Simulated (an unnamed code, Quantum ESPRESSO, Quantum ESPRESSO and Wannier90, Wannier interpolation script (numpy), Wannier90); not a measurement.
# TiW: spin Hall conductivity from Wannier functions

How well does TiW turn a charge current into a spin current?

Calculated with Quantum ESPRESSO and Wannier90; PBE, plane waves, spinors with spin–orbit coupling; Wannier interpolation.

Report form: the programs' logs are mostly left out.

### Step 1. The structure

The structure is orthorhombic, space group Cmmm (No. 65). Conventional cell: a = 3.187 Å, b = 4.509 Å, c = 4.468 Å, α = 90.00°, β = 90.00°, γ = 90.00°. Ti has 4 W at 2.74 Å and 4 Ti at 2.76 Å nearest. Nearest to W lie 4 Ti at 2.74 Å and 4 W at 2.76 Å. Farther neighbours are not listed.

The cell is taken from the Materials Project. The cell comes from a database of computed structures and need not be a phase that has been made.

### Step 2. SCF on spinors

A spin Hall current needs spin–orbit coupling here, so the states are spinors from the start. The run fixes the density and the energy scale for the windows of the Wannier step.

Input file scf.in:

```
&control
  calculation = 'scf', prefix = 'w', outdir = './tmp', pseudo_dir = './pseudo'
/
&system
  ibrav = 0, nat = 2, ntyp = 2
  ecutwfc = 57
  occupations = 'smearing', smearing = 'gauss', degauss = 0.009996
  nbnd = 55
  noncolin = .true., lspinorb = .true.
/
&electrons
  conv_thr = 1e-09, mixing_beta = 0.4, mixing_mode = 'plain', electron_maxstep = 100
/
CELL_PARAMETERS angstrom
 1.59372522 -2.25463434 0.00000000
 1.59372522 2.25463434 0.00000000
 0.00000000 0.00000000 4.46811680
ATOMIC_SPECIES
 Ti 1.0 Ti.upf
 W 1.0 W.upf
ATOMIC_POSITIONS crystal
 Ti 0.00000000 0.00000000 0.00000000
 W 0.50000000 0.50000000 0.50000000
K_POINTS automatic
 8 8 5 0 0 0
```

Command:

```console
$ OMP_NUM_THREADS=1 mpirun -n 2 pw.x -nk 2 -in scf.in > scf.out
```

Elapsed: 74 s, on 2 MPI ranks of Arm Neoverse V2, shared host.

This step gave:

```yaml
fermi_energy: 17.90 eV
```

The run, held to time reversal, converged; its Fermi energy lies at 17.90 eV on this program's zero.

### Step 3. States along a path

A path that lies mostly off the mesh serves as the test of the interpolation.

Input file bands.in:

```
&control
  calculation = 'bands', prefix = 'w', outdir = './tmp', pseudo_dir = './pseudo', verbosity = 'low'
/
&system
  ibrav = 0, nat = 2, ntyp = 2
  ecutwfc = 57
  occupations = 'smearing', smearing = 'gauss', degauss = 0.009996
  nbnd = 55
  noncolin = .true., lspinorb = .true.
/
&electrons
  conv_thr = 1e-09, mixing_beta = 0.4, mixing_mode = 'plain', electron_maxstep = 100, diago_full_acc = .true.
/
CELL_PARAMETERS angstrom
 1.59372522 -2.25463434 0.00000000
 1.59372522 2.25463434 0.00000000
 0.00000000 0.00000000 4.46811680
ATOMIC_SPECIES
 Ti 1.0 Ti.upf
 W 1.0 W.upf
ATOMIC_POSITIONS crystal
 Ti 0.00000000 0.00000000 0.00000000
 W 0.50000000 0.50000000 0.50000000
K_POINTS crystal_b
6
 0.00000000 0.00000000 0.00000000 10
 -0.50000000 0.50000000 0.00000000 10
 -0.37491502 0.62508498 0.00000000 10
 0.37491502 0.37491502 0.00000000 10
 0.00000000 0.00000000 0.00000000 10
 0.00000000 0.00000000 0.50000000 10
```

Command:

```console
$ OMP_NUM_THREADS=1 mpirun -n 2 pw.x -nk 2 -in bands.in > bands.out
```

Wall time 45 s (2 MPI ranks); 89 s of CPU time.

### Step 4. Non-self-consistent run

This interface needs every point of a uniform mesh, without symmetry, and many empty states for the outer window.

Input file nscf.in:

```
&control
  calculation = 'nscf', prefix = 'w', outdir = './tmp', pseudo_dir = './pseudo', verbosity = 'low'
/
&system
  ibrav = 0, nat = 2, ntyp = 2
  ecutwfc = 57
  occupations = 'smearing', smearing = 'gauss', degauss = 0.009996
  nbnd = 90
  noncolin = .true., lspinorb = .true.
  nosym = .true., noinv = .true.
/
&electrons
  conv_thr = 1e-09, mixing_beta = 0.4, mixing_mode = 'plain', electron_maxstep = 100, diago_full_acc = .true.
/
CELL_PARAMETERS angstrom
 1.59372522 -2.25463434 0.00000000
 1.59372522 2.25463434 0.00000000
 0.00000000 0.00000000 4.46811680
ATOMIC_SPECIES
 Ti 1.0 Ti.upf
 W 1.0 W.upf
ATOMIC_POSITIONS crystal
 Ti 0.00000000 0.00000000 0.00000000
 W 0.50000000 0.50000000 0.50000000
K_POINTS crystal
75
 0.0000000000 0.0000000000 0.0000000000 0.01333333
 0.0000000000 0.0000000000 0.3333333333 0.01333333
 0.0000000000 0.0000000000 0.6666666667 0.01333333
 ... (the rest of the uniform mesh)
```

Command:

```console
$ OMP_NUM_THREADS=1 mpirun -n 2 pw.x -nk 2 -in nscf.in > nscf.out
```

Run time: 2.4 min. Hardware: 2 MPI ranks; 4.9 min of CPU time.

### Step 5. Overlaps, projections and spin matrices

Overlaps between neighbouring points give spreads and the position operator; the spin matrices serve the spin current.

Input file pw2wan.in:

```
&inputpp
  outdir = './tmp', prefix = 'w', seedname = 'w'
  write_mmn = .true., write_amn = .true., write_spn = .true., spn_formatted = .true.
/
```

Command:

```console
$ OMP_NUM_THREADS=1 mpirun -n 2 pw2wannier90.x -in pw2wan.in > pw2wannier90.out
```

Run time: 31 s. Hardware: 2 MPI ranks.

### Step 6. Subspace and localisation

Wannier90 first disentangles the subspace, then fixes the gauge.

Input file w.win:

```
num_wann = 36
num_bands = 74
exclude_bands = 1-16
dis_win_max = 60.51
dis_froz_max = 20.9
dis_num_iter = 200
dis_conv_tol = 1e-7
dis_mix_ratio = 0.8
num_iter = 200
conv_tol = 1e-6
conv_window = 4
num_print_cycles = 50
guiding_centres = true
spinors = true
spn_formatted = true
write_u_matrices = true
begin projections
f=0.000000,0.000000,0.000000:s;p;d
f=0.500000,0.500000,0.500000:s;p;d
end projections
begin unit_cell_cart
ang
 1.59372522 -2.25463434 0.00000000
 1.59372522 2.25463434 0.00000000
 0.00000000 0.00000000 4.46811680
end unit_cell_cart
begin atoms_frac
Ti 0.00000000 0.00000000 0.00000000
W 0.50000000 0.50000000 0.50000000
end atoms_frac
mp_grid = 5 5 3
begin kpoints
 0.0000000000 0.0000000000 0.0000000000
 0.0000000000 0.0000000000 0.3333333333
 0.0000000000 0.0000000000 0.6666666667
 ... (the rest of the uniform mesh)
end kpoints
```

Command:

```console
$ OMP_NUM_THREADS=1 mpirun -n 2 wannier90.x w > wannier90.out
```

Read from the output:

```yaml
gauge_invariant_spread: 30.04 Å²
diagonal_spread: 0.006873 Å²
off_diagonal_spread: 5.885 Å²
total_spread: 35.93 Å²
```

### Step 7. Check of the interpolation

Before any sum the model is held against the path.

Input file w.win:

```
(the same file with)
geninterp = true
```

Command:

```console
$ OMP_NUM_THREADS=1 postw90.x w > geninterp.out
```

Wannier model against the run's bands. Electronic bands along the path, in eV, zero at the Fermi level; # counts the bands kept:

```csv
point,#5,#6,#7,#8,#9,#10,#11,#12
Γ,-1.99,-1.99,0.35,0.35,0.51,0.51,0.74,0.74
halfway,-2.06,-2.05,-0.71,-0.71,-0.56,-0.56,0.65,0.65
Y,-3.18,-3.17,-1.55,-1.55,1.30,1.30,3.22,3.22
halfway,-3.02,-3.01,-1.63,-1.63,0.82,0.82,3.28,3.29
C0,-2.63,-2.62,-1.74,-1.73,-0.10,-0.10,2.76,2.76
halfway,-1.86,-1.86,-1.34,-1.33,-0.66,-0.66,-0.01,0.00
Σ0,-2.63,-2.62,-1.74,-1.73,-0.10,-0.10,2.76,2.76
halfway,-1.92,-1.92,-1.03,-1.02,0.32,0.32,0.65,0.65
Γ,-1.99,-1.99,0.35,0.35,0.51,0.51,0.74,0.74
halfway,-1.85,-1.85,0.05,0.08,0.45,0.45,0.60,0.65
Z,-1.67,-1.67,-0.88,-0.84,0.18,0.18,0.44,0.53
```

The same for DFT:

```csv
point,#5,#6,#7,#8,#9,#10,#11,#12
Γ,-1.99,-1.99,0.35,0.35,0.51,0.51,0.74,0.74
Y,-3.21,-3.21,-1.57,-1.57,1.28,1.28,3.08,3.08
C0,-2.62,-2.62,-1.74,-1.74,-0.09,-0.09,2.65,2.65
Σ0,-2.62,-2.62,-1.74,-1.74,-0.09,-0.09,2.65,2.65
Γ,-1.99,-1.99,0.35,0.35,0.51,0.51,0.74,0.74
Z,-1.67,-1.67,-0.85,-0.85,0.19,0.19,0.47,0.47
```

Numbers from this step:

```
miss along the path near the Fermi energy, r.m.s.  : 0.0163 eV
miss along the path near the Fermi energy, largest : 0.084 eV
```

### Step 8. Berry-phase sums

Now the model is summed over the zone. Several meshes show the convergence; the finer ones use the symmetry of the state to skip equivalent points.

A script takes Wannier90's subspace and gauge as they are, with no iterations of its own, and reads the exact spin matrices. Pairs of states closer than 0.02 eV are damped in the spin and orbital sums (the key broadening serves the optics alone). Meshes are rounded to multiples of the Wannier mesh, and the results are averaged over the point group, which imposes its zeros and equalities. The key l_leaves_out drops the listed p shells from the orbital operator. 

Input file berry.in:

```
seed = w
model = wannier90
reduce_mesh = true
fermi_energy = 17.89773
temperature = 300
threads = 2
electrons = 10
meshes = 20 20 12  40 40 24  60 60 36
outer_window = 10.1 60.51
frozen_window = 10.1 20.9
l_leaves_out = 2 5  # p shells of the metals
broadening = 0.1
```

Command:

```console
$ python berry.py berry.in
```

The job ended after 53 s (2 threads; peak memory 0.43 GiB).

Counting electrons on the dense mesh moves the Fermi energy by +36 meV from the typed one; the mesh and smearing of the self-consistent run and the miss of the model all enter. All sums of the script use the moved value.

The model follows the run's bands within 1.5 eV of the Fermi energy to 16 meV r.m.s. and 84 meV at worst, inside the 50 and 400 meV that were set as limits.

On the meshes from coarse to fine the spin Hall component z:xy at 300 K reads -556, -540 and -547 (hbar/e) S/cm. The last step changes it by about 1 %, so at the Fermi energy the sum has settled for this model.

T = 300 K, mesh [60, 60, 36]. The spin Hall conductivity by shift of the Fermi energy, zero at the neutral filling; values in (hbar/e) S/cm:

```csv
shift of the Fermi energy (eV),z:xy,x:yz,y:zx
-1.50,-550,266,83.9
-1.40,-776,482,116
-1.30,-863,362,-72
-1.20,-700,212,-24.6
-1.10,-555,72,44.2
-1.00,-581,-21.1,53.4
-0.90,-673,-133,121
-0.80,-356,-243,256
-0.65,-72.6,-681,384
-0.55,-337,-727,234
-0.45,-516,-383,-100
-0.35,-592,-128,-298
-0.25,-642,-35.1,-427
-0.15,-671,6.5,-477
-0.05,-613,9.4,-394
0.00,-547,-14.2,-322
0.05,-472,-46.7,-267
0.15,-378,-124,-208
0.25,-325,-230,-226
0.35,-305,-303,-366
0.45,-326,-272,-536
0.55,-446,-402,-641
0.65,-567,-543,-729
0.80,-552,-504,-682
0.90,-520,-461,-569
1.00,-514,-462,-477
1.10,-465,-469,-470
1.20,-402,-429,-593
1.30,-318,-420,-574
1.40,-237,-444,-518
1.50,-153,-394,-454
```

Lorentzian half width 0.1 eV; sound only where both levels lie in the frozen window. The interband conductivity by photon energy:

```csv
photon energy (eV),Re xx (S/cm),Re yy (S/cm),Re zz (S/cm)
0.0000,1519,1362,1397
0.2500,2384,2285,2454
0.5000,5814,4878,5393
0.7500,5413,4883,4801
1.0000,3896,4458,4298
1.2500,3872,5010,4046
1.5000,4053,5123,4037
1.7500,4543,4990,5193
2.0000,4723,4747,5623
2.2500,5038,5269,5655
2.5000,5637,5868,6103
2.7500,6400,6489,6256
3.0000,6937,7045,6476
3.2500,7282,7333,6802
3.5000,7777,7329,7485
3.7500,9350,7779,8368
4.0000,11056,9130,10266
4.2500,10778,10166,12387
4.5000,11200,12036,13623
4.7500,11672,13083,13146
5.0000,11437,12124,10311
5.2500,9940,10713,8306
5.5000,8059,8307,6473
5.7500,6958,6911,6006
6.0000,5749,5532,5336
```

### Step 9. Spin Hall conductivity by postw90

postw90 gives one component by its own formula, as a check of size and sign.

Input file w.win:

```
(the same file with)
berry = true
berry_task = shc
shc_method = qiao
berry_kmesh = 15 15 9
shc_alpha = 2
shc_beta = 3
shc_gamma = 1
kubo_adpt_smr = false
kubo_smr_fixed_en_width = 0.05
fermi_energy_min = 16.8977
fermi_energy_max = 18.8977
fermi_energy_step = 0.1
```

Command:

```console
$ OMP_NUM_THREADS=1 mpirun -n 2 postw90.x w > shc.out
```

T = 0 K, mesh [15, 15, 9]. The spin Hall conductivity, x:yz by shift of the Fermi energy, zero at the Fermi energy typed for the model:

```csv
shift of the Fermi energy (eV),"spin Hall conductivity, x:yz ((hbar/e) S/cm)"
-1.000,-31.1
-0.900,-124
-0.800,-145
-0.700,-607
-0.600,-418
-0.500,-442
-0.400,-281
-0.300,-61.5
-0.200,-38.6
-0.100,-109
0.000,-67.3
0.100,-54
0.200,-163
0.300,-251
0.400,-305
0.500,-258
0.600,-410
0.700,-499
0.800,-422
0.900,-352
1.000,-346
```

The scan is centred on the Fermi energy typed for the model. At zero temperature and on this coarse mesh it is a rough check: at zero shift it gives -67.3, and the dense sum at 300 K gave -14.2 for this component, at a Fermi energy moved by +36 meV. The two also damp close pairs of states differently (0.05 and 0.02 eV), which matters where spin–orbit splittings are that small.

### Step 10. By hand

The volume an atom is 16.06 Å³, and its cube root, d = 2.52 Å, serves as a length scale. One conductance quantum over that length gives (e²/h)/d = 3.874×10⁻⁵ S / 2.52×10⁻⁸ cm = 1537 S/cm. The computed -547 (ħ/e) × S/cm is -0.36 of that. For a sample with a resistivity of 50 μΩ cm (σ = 2×10⁴ S/cm, a value assumed for the example) the spin Hall angle, θ = (2e/ħ) σ_s/σ, would be 2 × -547/20000 = -5.5 %; authors who leave out the factor 2 quote half of that.

### Step 11. Summary of results

```json
{"spin Hall conductivity z:xy (spin:current,field) at 300 K": "-547 (hbar/e) S/cm", "Wannier functions": "36, miss along the path 16 meV r.m.s. near the Fermi energy"}
```

**Reading.** The spin Hall conductivity z:xy is -547 (hbar/e) S/cm, a sizeable value. Within ±1.0 eV this spin Hall component is largest in size, about -673, with the Fermi energy shifted by -0.90 eV; away from zero shift the mesh wasn't checked. Along the transition series the intrinsic spin Hall conductivity tends to be negative up to about seven s and d electrons an atom and positive beyond, following the sign of L·S. This crystal has 5, and its sign follows the trend. Only the intrinsic part is computed; wherever there are carriers, scattering adds side-jump and skew parts of either sign. The cell comes from a database of computed structures and need not be a phase that has been made.

[Logs and program files are shortened in this print: banners, set-up blocks, solver, clock and traceback lines can be left out without a mark of their own.]

[Logs are printed without paths, hosts, clocks, repeated set-up lines and the standing remarks that a program may print on its own settings, such as how far it seeks lower states.]

[Hosts, paths, dates, database ids (printed as entryN), source tags and the programs' standing remarks are cut or masked in the printed files.]

[Where a cell is said to come from a database of computed structures, the database is the Materials Project.]

[Lattice constants of own cells that a recipe calls measured were typed without a cited source.]

[This study's Quantum ESPRESSO runs used version 7.5.]
